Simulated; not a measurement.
## I_Cl (−1) in a 54-atom cell of SrCl2 (Fm-3m)

Wanted: the geometry of I_Cl at charge −1 in SrCl2 (Fm-3m), and the states that it brings. We take a cell of 54 host atoms with 1 Cl taken out and 1 I put in.

Calculated with an electronic-structure code; plane-wave PAW DFT, PBEsol; relaxation and single points of a defect supercell at fixed charge in a uniform background.

## 1. The starting structure

The cell holds 54 atoms: 18 Sr, 35 Cl and 1 I. Cell: a = 9.769 Å, b = 14.653 Å, c = 14.653 Å, α = 60.0°, β = 60.0°, γ = 60.0°. It derives from SrCl2 (space group Fm-3m). Nearest the centre at fractional (0.625, 0.417, 0.417): I42 at 0.00 Å, Sr43 at 2.99 Å, Sr13 at 2.99 Å, Sr49 at 2.99 Å, Sr40 at 2.99 Å, Cl5 at 3.45 Å, Cl11 at 3.45 Å, Cl32 at 3.45 Å. The cell carries charge −1.

Coordinates:

```xyz
54
Lattice="0.0000 6.9077 6.9077 10.3615 0.0000 10.3615 10.3615 10.3615 0.0000" Properties=species:S:1:pos:R:3 pbc="T T T"
Sr    0.0000    0.0000    0.0000
Cl    5.1807    5.1807    5.1807
Cl    1.7269    1.7269    1.7269
Sr    3.4538    3.4538    0.0000
Cl    8.6346    8.6346    5.1807
Cl    5.1807    5.1807    1.7269
Sr    6.9077    6.9077    0.0000
Cl   12.0884   12.0884    5.1807
Cl    8.6346    8.6346    1.7269
Sr    3.4538    0.0000    3.4538
Cl    8.6346    5.1807    8.6346
Cl    5.1807    1.7269    5.1807
Sr    6.9077    3.4538    3.4538
Cl   12.0884    8.6346    8.6346
Cl    8.6346    5.1807    5.1807
Sr   10.3615    6.9077    3.4538
Cl   15.5422   12.0884    8.6346
Cl   12.0884    8.6346    5.1807
Sr    6.9077    0.0000    6.9077
Cl   12.0884    5.1807   12.0884
Cl    8.6346    1.7269    8.6346
Sr   10.3615    3.4538    6.9077
Cl   15.5422    8.6346   12.0884
Cl   12.0884    5.1807    8.6346
Sr   13.8153    6.9077    6.9077
Cl   18.9961   12.0884   12.0884
Cl   15.5422    8.6346    8.6346
Sr    0.0000    3.4538    3.4538
Cl    5.1807    8.6346    8.6346
Cl    1.7269    5.1807    5.1807
Sr    3.4538    6.9077    3.4538
Cl    8.6346   12.0884    8.6346
Cl    5.1807    8.6346    5.1807
Sr    6.9077   10.3615    3.4538
Cl   12.0884   15.5422    8.6346
Cl    8.6346   12.0884    5.1807
Sr    3.4538    3.4538    6.9077
Cl    8.6346    8.6346   12.0884
Cl    5.1807    5.1807    8.6346
Sr    6.9077    6.9077    6.9077
Cl   12.0884   12.0884   12.0884
I     8.6346    8.6346    8.6346
Sr   10.3615   10.3615    6.9077
Cl   15.5422   15.5422   12.0884
Cl   12.0884   12.0884    8.6346
Sr    6.9077    3.4538   10.3615
Cl   12.0884    8.6346   15.5422
Cl    8.6346    5.1807   12.0884
Sr   10.3615    6.9077   10.3615
Cl   15.5422   12.0884   15.5422
Cl   12.0884    8.6346   12.0884
Sr   13.8153   10.3615   10.3615
Cl   18.9961   15.5422   15.5422
Cl   15.5422   12.0884   12.0884
```

The host's dielectric constants go in as inputs: 3.02 for the electrons alone, 7.80 with the ions, from a response run on this crystal (DFPT, PBEsol) at that run's own cell.

The cell's shortest repeat is 9.8 Å.

The total moment is held at 1 μB.

## 2. Relaxing the atoms, PBEsol

Each atom starts 0.05 Å or so off its site in a random direction: a symmetric start keeps its symmetry, and would miss off-centre moves and Jahn–Teller distortions. Forces are taken at one point at (¼, ¼, ¼). The cell holds 1 electron more than the neutral one, with a uniform background that keeps it neutral on the whole. The electron count is odd, so at least one spin is unpaired; this run locks the moment at 1 μB.

The input, qm1_M1.relax/input.yaml:

```yaml
crystal:
  lattice:
    - [0.0, 3.45382961, 3.45382961]
    - [3.45382961, 0.0, 3.45382961]
    - [3.45382961, 3.45382961, 0.0]
  atoms:
    - { symbol: Sr, position: [0.0, 0.0, 0.0] }
    - { symbol: Cl, position: [0.75, 0.75, 0.75] }
    - { symbol: Cl, position: [0.25, 0.25, 0.25] }
  supercell: [2, 3, 3]
  defects: [{ substitution: { at: 41, symbol: I } }]
total_charge: -1
basis:
  ecutwfc: 420
  xc_grid: 2
hamiltonian:
  xc: pbesol
kpoints:
  mp_grid: { grid: [1, 1, 1], shift: [0.25, 0.25, 0.25] }
magnetization:
  spin_polarized: true
  initial_magnetization: 1
  spin_locking: { lock_magnetization: hard }
scf:
  occupations: { method: fixed }
  max_iter: 60
output:
  forces: true
  charged_corrections: { epsilon: 3.02, static_epsilon: 7.8 }
relax:
  f_tol: 0.02
  max_steps: 80
  random_displacement: { amplitude: 0.05, seed: 7785 }
checkpoint:
  write: "../qm1_M1.relax.run"
  compress: false
  write_wavefunctions: true
  write_every: 100000
```

Started as:

```console
$ dft run input.yaml --threads 4 --pin off --max-ram 7536MiB --backend cpu --events-out ev --progress --plain --runs-dir out
```

Numbers of over 12 decimals in the logs are rounded to 6 here.

What it wrote:

```text
[... repeated set-up lines and file paths are left out, and long positions are rounded to six places ...]
Engine: dft, aarch64-unknown-linux-gnu
Pseudopotentials: kind: paw
Pseudopotential: Sr, paw, valence charge 10, recommended cutoff 420 eV (normal), Sr.paw
Pseudopotential: Cl, paw, valence charge 7, recommended cutoff 420 eV (normal), Cl.paw
Pseudopotential: I, paw, valence charge 17, recommended cutoff 420 eV (normal), I.paw
Functional definition: PBEsol
  exchange = pbesol_x
  correlation = pbesol_c
Crystal: 54 atoms, lattice volume = 1483.219 Å³
Basis set: ecut = 420 eV, 29085 PW (Γ), exchange–correlation on 144×200×200 points (8 copies of the dense FFT grid, shifted against one another)
Bands: 276, of which v1, the nominal top of the filled ones, is band 222 counted from 1 (221 counted from 0)
Symmetry: 1 space group operations
k-points: 1
Non-local potential: Sr, projectors of the file, l = 0: 3, l = 1: 2, l = 2: 2
Non-local potential: Cl, projectors of the file, l = 0: 2, l = 1: 2, l = 2: 2
Non-local potential: I, projectors of the file, l = 0: 2, l = 1: 2, l = 2: 2, l = 3: 2
PAW form: soft (Blöchl's): semilocal exchange-correlation on the pseudo side does not see the compensation charge
PAW frozen core: Sr, regenerated for the run's functional, and the local potential with it (the file was generated under x = pbe(κ = 0.804, μ = 0.219515), c = pbe(β = 0.066725))
PAW frozen core: Cl, regenerated for the run's functional, and the local potential with it (the file was generated under x = pbe(κ = 0.804, μ = 0.219515), c = pbe(β = 0.066725))
PAW frozen core: I, regenerated for the run's functional, and the local potential with it (the file was generated under x = pbe(κ = 0.804, μ = 0.219515), c = pbe(β = 0.066725))
PAW one-centre angular grid: Sr, 110 points (default); XC on 64 Gauss nodes
PAW one-centre angular grid: Cl, 110 points (default); XC on 64 Gauss nodes
PAW one-centre angular grid: I, 590 points (default); XC on 64 Gauss nodes
Initial density: superposition of atomic densities (chi_scale 0.1, normalization cell, long waves kept (reshape's long-wave potential 0.24 eV rms))
Starting moments: Σ|m| = 1 μB on 54 of 54 sites
Initial wavefunctions: pseudopotential atomic-orbital guess
Functional: x = pbesol(κ = 0.804, μ = 0.123457), c = pbesol(β = 0.046)
SCF iter   1: F=—  HF=-107568.371975 eV  |F-HF|=—  |Δ(HF+E_count)|=         —  Δρ=2.25e-2 (↑2.25e-2 ↓2.20e-2)  dr2=6.07e1  dr2_m=2.66e-2  M=1.000 μB ∫|m|=1.016 μB  β_m=0.30  ethr=3.10e-3  ⟨swp⟩=10.0  Hψ=2752  notcnv=0  defer=104
preconditioner: auto → Resta (q_TF=auto, 2.231 Å⁻¹)  ε∞=5.1  [insulator: Δε(μ)=0.063 eV  Ē_g=7.001 eV  n_scr=280 (ndim 8)  ℏωp=14.2 eV  f_vac=0.011  ε∞_Penn≈5.1]
spin=Collinear: Resta preconditioning applied to the charge; magnetization (m = ρ↑ − ρ↓) channel mixes plain (no charge-response kernel on spin).
SCF iter   2: F=—  HF=-107555.476079 eV  |F-HF|=—  |Δ(HF+E_count)|=    1.29e1  Δρ=1.42e-2 (↑1.42e-2 ↓1.39e-2)  dr2=2.73e1  dr2_m=1.10e-2  M=1.000 μB ∫|m|=1.044 μB  β_m=0.57  ethr=3.10e-3  ⟨swp⟩=5.5  Hψ=1066  notcnv=0  defer=101
SCF iter   3: F=—  HF=-107544.879947 eV  |F-HF|=—  |Δ(HF+E_count)|=    1.06e1  Δρ=3.59e-3 (↑3.55e-3 ↓3.59e-3)  dr2=1.44e0  dr2_m=1.11e-2  M=1.000 μB ∫|m|=1.047 μB  β_m=0.79  ethr=3.10e-3  ⟨swp⟩=9.0  Hψ=1132  notcnv=0  defer=97
SCF iter   4: F=—  HF=-107544.650647 eV  |F-HF|=—  |Δ(HF+E_count)|=   2.29e-1  Δρ=1.29e-3 (↑1.22e-3 ↓1.29e-3)  dr2=1.40e-1  dr2_m=8.27e-4  M=1.000 μB ∫|m|=1.057 μB  β_m=0.86  ethr=3.25e-4  ⟨swp⟩=6.5  Hψ=1423  notcnv=0  defer=103
SCF iter   5: F=—  HF=-107544.673461 eV  |F-HF|=—  |Δ(HF+E_count)|=   2.28e-2  Δρ=4.40e-4 (↑4.40e-4 ↓3.40e-4)  dr2=1.79e-2  dr2_m=3.85e-4  M=1.000 μB ∫|m|=1.059 μB  β_m=0.93  ethr=3.16e-5  ⟨swp⟩=5.5  Hψ=801  notcnv=0  defer=106
SCF iter   6: F=—  HF=-107544.695599 eV  |F-HF|=—  |Δ(HF+E_count)|=   2.21e-2  Δρ=2.79e-4 (↑2.79e-4 ↓1.27e-4)  dr2=1.13e-2  dr2_m=1.70e-4  M=1.000 μB ∫|m|=1.055 μB  β_m=0.96  ethr=4.03e-6  ⟨swp⟩=5.0  Hψ=805  notcnv=0  defer=106
SCF iter   7: F=—  HF=-107544.701626 eV  |F-HF|=—  |Δ(HF+E_count)|=   6.03e-3  Δρ=1.49e-4 (↑1.49e-4 ↓9.02e-5)  dr2=3.94e-3  dr2_m=3.61e-5  M=1.000 μB ∫|m|=1.056 μB  β_m=0.98  ethr=2.56e-6  ⟨swp⟩=5.5  Hψ=697  notcnv=0  defer=106
SCF iter   8: F=—  HF=-107544.703145 eV  |F-HF|=—  |Δ(HF+E_count)|=   1.52e-3  Δρ=5.76e-5 (↑5.76e-5 ↓4.17e-5)  dr2=3.26e-4  dr2_m=1.29e-5  M=1.000 μB ∫|m|=1.057 μB  β_m=0.99  ethr=8.90e-7  ⟨swp⟩=6.0  Hψ=1015  notcnv=0  defer=105
SCF iter   9: F=—  HF=-107544.703173 eV  |F-HF|=—  |Δ(HF+E_count)|=   2.81e-5  Δρ=1.44e-5 (↑1.44e-5 ↓1.24e-5)  dr2=3.27e-5  dr2_m=3.69e-7  M=1.000 μB ∫|m|=1.056 μB  β_m=1.00  ethr=7.36e-8  ⟨swp⟩=4.0  Hψ=957  notcnv=0  defer=105
SCF iter  10: F=—  HF=-107544.703182 eV  |F-HF|=—  |Δ(HF+E_count)|=   8.40e-6  Δρ=9.12e-6 (↑9.12e-6 ↓5.51e-6)  dr2=1.00e-5  dr2_m=1.54e-7  M=1.000 μB ∫|m|=1.055 μB  β_m=1.00  ethr=2.26e-9  ⟨swp⟩=7.5  Hψ=1870  notcnv=0
SCF iter  11: F=-107544.703186 eV  HF=-107544.703187 eV  |F-HF|=2.67e-7  |Δ(HF+E_count)|=   5.00e-6  Δρ=3.85e-6 (↑3.85e-6 ↓2.51e-6)  dr2=2.18e-6  dr2_m=2.31e-8  M=1.000 μB ∫|m|=1.055 μB  ethr=2.26e-9  ⟨swp⟩=6.5  Hψ=1670  notcnv=0
SCF 1 converged in 11 iterations: F = -107544.703186 eV  dr2 = 2.18e-6
  greatest PAW one-centre occupation: 0.999 electrons in one spin orbital (limit 2), on the I atom at site 41 (counted from 0), in its partial waves of l = 2
relax step   1: F+E_penalty+E_count = -107544.70318647 eV  Δ(F+E_penalty+E_count) = +0.000e0 eV  max|allowed force component| = 9.072e-1 eV/Å  Δτ_max = 0.0000 Å  (11 SCF iters, dr2 threshold 1.00e-5 eV, accepted)
[... the SCF cycles and remarks between the steps are left out from here to the last step ...]
relax step   2: F+E_penalty+E_count = -107545.27933642 eV  Δ(F+E_penalty+E_count) = -5.761e-1 eV  max|allowed force component| = 2.229e-1 eV/Å  Δτ_max = 0.1949 Å  (7 SCF iters, dr2 threshold 5.14e-5 eV, accepted)
relax step   3: F+E_penalty+E_count = -107545.37311118 eV  Δ(F+E_penalty+E_count) = -9.377e-2 eV  max|allowed force component| = 1.240e-1 eV/Å  Δτ_max = 0.1067 Å  (7 SCF iters, dr2 threshold 3.11e-6 eV, accepted)
relax step   4: F+E_penalty+E_count = -107545.38892107 eV  Δ(F+E_penalty+E_count) = -1.581e-2 eV  max|allowed force component| = 4.472e-2 eV/Å  Δτ_max = 0.0404 Å  (7 SCF iters, dr2 threshold 9.61e-7 eV, accepted)
relax step   5: F+E_penalty+E_count = -107545.39080676 eV  Δ(F+E_penalty+E_count) = -1.886e-3 eV  max|allowed force component| = 1.857e-2 eV/Å  Δτ_max = 0.0059 Å  (8 SCF iters, accepted)
relax step   6: F+E_penalty+E_count = -107545.39274552 eV  Δ(F+E_penalty+E_count) = -1.939e-3 eV  max|allowed force component| = 4.110e-2 eV/Å  Δτ_max = 0.0085 Å  (8 SCF iters, accepted)
relax step   7: F+E_penalty+E_count = -107545.39743567 eV  Δ(F+E_penalty+E_count) = -4.690e-3 eV  max|allowed force component| = 6.983e-2 eV/Å  Δτ_max = 0.0123 Å  (8 SCF iters, accepted)
relax step   8: F+E_penalty+E_count = -107545.42429818 eV  Δ(F+E_penalty+E_count) = -2.686e-2 eV  max|allowed force component| = 1.316e-1 eV/Å  Δτ_max = 0.0353 Å  (7 SCF iters, dr2 threshold 4.88e-6 eV, accepted)
relax step   9: F+E_penalty+E_count = -107545.47160295 eV  Δ(F+E_penalty+E_count) = -4.730e-2 eV  max|allowed force component| = 1.376e-1 eV/Å  Δτ_max = 0.0937 Å  (6 SCF iters, dr2 threshold 1.73e-5 eV, accepted)
relax step  10: F+E_penalty+E_count = -107545.48524891 eV  Δ(F+E_penalty+E_count) = -1.365e-2 eV  max|allowed force component| = 4.138e-2 eV/Å  Δτ_max = 0.0207 Å  (5 SCF iters, dr2 threshold 1.89e-5 eV, accepted)
relax step  11: F+E_penalty+E_count = -107545.48959980 eV  Δ(F+E_penalty+E_count) = -4.351e-3 eV  max|allowed force component| = 3.145e-2 eV/Å  Δτ_max = 0.0326 Å  (7 SCF iters, accepted)
SCF iter   1: F=—  HF=-107545.492639 eV  |F-HF|=—  |Δ(HF+E_count)|=         —  Δρ=2.29e-4 (↑2.29e-4 ↓2.24e-4)  dr2=5.40e-3  dr2_m=1.18e-5  M=1.000 μB ∫|m|=1.044 μB  β_m=0.30  ethr=2.55e-5  ⟨swp⟩=7.0  Hψ=996  notcnv=0  defer=105
SCF iter   2: F=—  HF=-107545.492090 eV  |F-HF|=—  |Δ(HF+E_count)|=   5.49e-4  Δρ=1.54e-4 (↑1.54e-4 ↓1.51e-4)  dr2=2.35e-3  dr2_m=5.36e-6  M=1.000 μB ∫|m|=1.044 μB  β_m=0.58  ethr=1.22e-6  ⟨swp⟩=2.0  Hψ=808  notcnv=0  defer=105
SCF iter   3: F=—  HF=-107545.491397 eV  |F-HF|=—  |Δ(HF+E_count)|=   6.93e-4  Δρ=3.66e-5 (↑3.66e-5 ↓3.55e-5)  dr2=6.87e-5  dr2_m=5.91e-8  M=1.000 μB ∫|m|=1.044 μB  β_m=0.61  ethr=5.31e-7  ⟨swp⟩=2.5  Hψ=856  notcnv=0  defer=104
SCF iter   4: F=—  HF=-107545.491706 eV  |F-HF|=—  |Δ(HF+E_count)|=   3.09e-4  Δρ=1.41e-5 (↑1.40e-5 ↓1.41e-5)  dr2=1.06e-5  dr2_m=2.90e-8  M=1.000 μB ∫|m|=1.044 μB  β_m=0.79  ethr=1.55e-8  ⟨swp⟩=3.0  Hψ=866  notcnv=0  defer=104
SCF iter   5: F=—  HF=-107545.491708 eV  |F-HF|=—  |Δ(HF+E_count)|=   1.87e-6  Δρ=2.65e-6 (↑2.57e-6 ↓2.65e-6)  dr2=4.78e-7  dr2_m=3.41e-9  M=1.000 μB ∫|m|=1.044 μB  β_m=0.90  ethr=2.39e-9  ⟨swp⟩=2.5  Hψ=886  notcnv=0  defer=104
SCF iter   6: F=-107545.491708 eV  HF=-107545.491708 eV  |F-HF|=1.56e-8  |Δ(HF+E_count)|=   3.03e-7  Δρ=7.49e-7 (↑7.49e-7 ↓7.40e-7)  dr2=4.98e-8  dr2_m=8.65e-11  M=1.000 μB ∫|m|=1.044 μB  ethr=2.26e-11  ⟨swp⟩=5.5  Hψ=1881  notcnv=0
SCF 12 converged in 6 iterations: F = -107545.491708 eV  dr2 = 4.98e-8
relax step  12: F+E_penalty+E_count = -107545.49170848 eV  Δ(F+E_penalty+E_count) = -2.109e-3 eV  max|allowed force component| = 1.454e-2 eV/Å  Δτ_max = 0.0138 Å  (6 SCF iters, accepted)
NSCF: frozen V_eff on 1 k-points
the band table was solved once a step of the walk had ended and its energy, with any forces and stress, was formed, with the checks that follow a solve (2921 applications of the Hamiltonian). They found nothing against the state; [...]
SCF converged after 6 iterations
Stability checked in part: among states of this total moment the steps that led to this state did not find it unstable. No probe was made; neither looks for a lower state of another moment (fixed_total_moment; see scf.lower_state_search)
Magnetization: 1.0000 μB (222.0000 up, 221.0000 down)
Absolute magnetization: 1.0423 μB (∫|ρ↑−ρ↓|, with the PAW one-centre terms)
Spin contamination: 0.0011 ħ² per cell (⟨S²⟩ above its minimum at these occupations)
Per-site moments (μB) at R_I (Å): [(0.00287308, 1.201429), (0.014393, 1.185503), (0.000228363, 1.220724), [... 51 left out ...]
Free energy (F): -107545.491708 eV
Harris-Foulkes:  -107545.491708 eV  (|F-HF|=1.56e-8)
Internal energy: -107545.491708 eV  (E = F + TS)
E sigma→0 (E₀):  -107545.491708 eV
Fermi energy:    8.483310 (↑ 8.483310, ↓ 3.929078) eV
--- Per-component energies (eV) ---
  E_band       = -2862.556855
  E_kinetic    = 10273.827788
  E_local      = -22884.831050  (includes V_loc(G=0)·N_el)
  E_nonlocal   = 4585.991849
  E_hartree    = 6782.145097
  E_xc         = -6957.619201
  E_vxc        = -7325.488571  (∫ρ·V_xc dr)
  E_paw        = -74803.747321  (= ΣΔE_a)
  E_vpaw       = -1076.351698  (= ΣTr[D̂ρ^β])
  E_aug_tail   = 0.003271  (compensation charges beyond the density's cutoff)
  E_ewald      = -24546.837660
  E_core_change = 5.575519  (= ΣΔE_core)
  E_smearing   = -0.000000  (= −TS)
  E_closure    = 0.000000  (closes the sum)
  E_deformation_potential = -12.033281  (in the stress; not in F)
  Σ components = -107545.491708   (vs F -107545.491708, Δ=0.00e0)
--- Forces (eV/Å), atoms counted from 1 ---
  atom   1  Sr    -0.00053453     0.00481261     0.00288439
  atom   2  Cl    -0.01020155     0.00516422    -0.00543071
  [... 2 atoms left out ...]
  atom   5  Cl     0.00746522     0.00915654    -0.00664952
  [... 5 atoms left out ...]
  atom  11  Cl     0.00083405     0.00305310     0.00207018
  [... 1 atom left out ...]
  atom  13  Sr    -0.00366380    -0.00145845     0.00640311
  [... 15 atoms left out ...]
  atom  29  Cl    -0.00461086    -0.00131439     0.00141306
  [... 2 atoms left out ...]
  atom  32  Cl     0.00800891     0.00489164    -0.01147766
  [... 5 atoms left out ...]
  atom  38  Cl    -0.00106203     0.00022317    -0.00080118
  [... 1 atom left out ...]
  atom  40  Sr    -0.00425269    -0.00710911     0.00196541
  [... 1 atom left out ...]
  atom  42  I      0.00732351     0.00118879    -0.00094992
  atom  43  Sr     0.00324518    -0.00744561    -0.00137461
  [... 5 atoms left out ...]
  atom  49  Sr     0.00468341     0.00319311    -0.00497258
  [... 5 atoms left out ...]
  max |Σ_I F_I| component: 7.34e-5 eV/Å
--- Charged-cell corrections in eV (Makov–Payne, q = -1.000 e, ε = 7.800) ---
  F (periodic)     = -107545.491708  (uncorrected; the corrections below are reported, never added to it)
  E_corr1          = +0.226979  (monopole, q²α_M/2εL)
  F Makov-Payne    = -107545.264729  (F + E_corr1; no measured alignment; for a localised charge, not one spread in a band: unchecked)
  no potential alignment in this run, which stands beside a crystal: run the host's input off dft write-host-input, and read the two finished runs by dft place-levels (neither reads a slab, a wire or a sheet, whose cell leaves a vacuum)
--- Band table (eV) ---
  k-point 0 ↑: bands = ["-38.7629", "-38.7622", "-38.7567", "-38.7549", [... 268 left out ...] "10.7797", "10.8068", "10.8393", "10.8845"]
  k-point 0 ↓: bands = ["-38.7628", "-38.7621", "-38.7568", "-38.7551", [... 268 left out ...] "10.8162", "10.8412", "10.8781", "10.8991"]
--- Relaxed structure (12 steps of the walk, 12 accepted, 0 SCFs on fresh bases) ---
  F+E_penalty+E_count = -107545.49170848 eV   max|allowed force component| = 1.454e-2 eV/Å
  atoms:
    - { symbol: Sr, position: [-0.002175, 0.000893, 1.351706025204825e-5] }
    - { symbol: Cl, position: [0.389224, 0.235005, 0.246260] }
    [... 2 atoms left out ...]
    - { symbol: Cl, position: [0.366496, 0.246522, 0.590917] }
    [... 5 atoms left out ...]
    - { symbol: Cl, position: [0.373498, 0.591900, 0.248328] }
    [... 1 atom left out ...]
    - { symbol: Sr, position: [0.031512, 0.341067, 0.317309] }
    [... 15 atoms left out ...]
    - { symbol: Cl, position: [0.881368, 0.247536, 0.242628] }
    [... 2 atoms left out ...]
    - { symbol: Cl, position: [0.877402, 0.246729, 0.590731] }
    [... 5 atoms left out ...]
    - { symbol: Cl, position: [0.867017, 0.591860, 0.248497] }
    [... 1 atom left out ...]
    - { symbol: Sr, position: [0.481436, 0.340846, 0.317579] }
    [... 1 atom left out ...]
    - { symbol: I, position: [0.630243, 0.411486, 0.415439] }
    - { symbol: Sr, position: [0.494718, 0.327756, 0.681057] }
    [... 5 atoms left out ...]
    - { symbol: Sr, position: [0.489207, 0.680390, 0.331385] }
    [... 5 atoms left out ...]
```

The job ended after 5.8 min (4 threads of Arm Neoverse V2, shared host; peak memory 4.3 GiB; 23 min of CPU time).

Relaxation path:

| step | energy less that of the first step (eV) | largest force component (eV/Å) |
| --- | --- | --- |
| 1 | 0.0000 | 0.9072 |
| 2 | -0.5762 | 0.2229 |
| 3 | -0.6699 | 0.1240 |
| 4 | -0.6857 | 0.0447 |
| 5 | -0.6876 | 0.0186 |
| 6 | -0.6896 | 0.0411 |
| 7 | -0.6943 | 0.0698 |
| 8 | -0.7211 | 0.1316 |
| 9 | -0.7684 | 0.1376 |
| 10 | -0.7821 | 0.0414 |
| 11 | -0.7864 | 0.0315 |
| 12 | -0.7885 | 0.0145 |

The atoms that moved most (Å, from the sites as typed, ahead of the random displacement, the mean shift of all atoms taken out):

| atom | dx | dy | dz | length |
| --- | --- | --- | --- | --- |
| Sr13 | -0.090 | 0.053 | 0.294 | 0.312 |
| Sr40 | -0.090 | -0.290 | -0.054 | 0.308 |
| Cl2 | -0.199 | 0.061 | -0.061 | 0.217 |
| Sr43 | 0.087 | 0.114 | -0.098 | 0.174 |
| Sr49 | 0.118 | -0.093 | 0.064 | 0.163 |
| Sr37 | 0.125 | -0.017 | 0.019 | 0.127 |
| Sr22 | -0.127 | 0.008 | 0.008 | 0.127 |
| Cl15 | 0.075 | 0.072 | -0.070 | 0.126 |

The largest force component ends at 0.0145 eV/Å, within the tolerance of 0.02 eV/Å. The energy fell by 0.79 eV, counted from the randomly displaced start.

Neighbours of I42 at the end:

| atom | distance (Å) |
| --- | --- |
| Sr43 | 3.179 |
| Sr13 | 3.209 |
| Sr40 | 3.212 |
| Sr49 | 3.218 |
| Cl29 | 3.490 |
| Cl38 | 3.509 |
| Cl11 | 3.509 |
| Cl32 | 3.525 |
| Cl5 | 3.533 |

[end of part 1 of 2]

[Logs are printed without paths, hosts, clocks, repeated set-up lines and the standing remarks that a program may print on its own settings, such as how far it seeks lower states.]

[Hosts, paths, dates, database ids (printed as entryN), source tags and the programs' standing remarks are cut or masked in the printed files.]

[A defect's name tells the site on which it was built; relaxed atoms can leave that site.]

[For some hosts the program warned that the k-mesh of the response run may be too coarse for force constants and the static dielectric constant; such warnings are not shown here.]
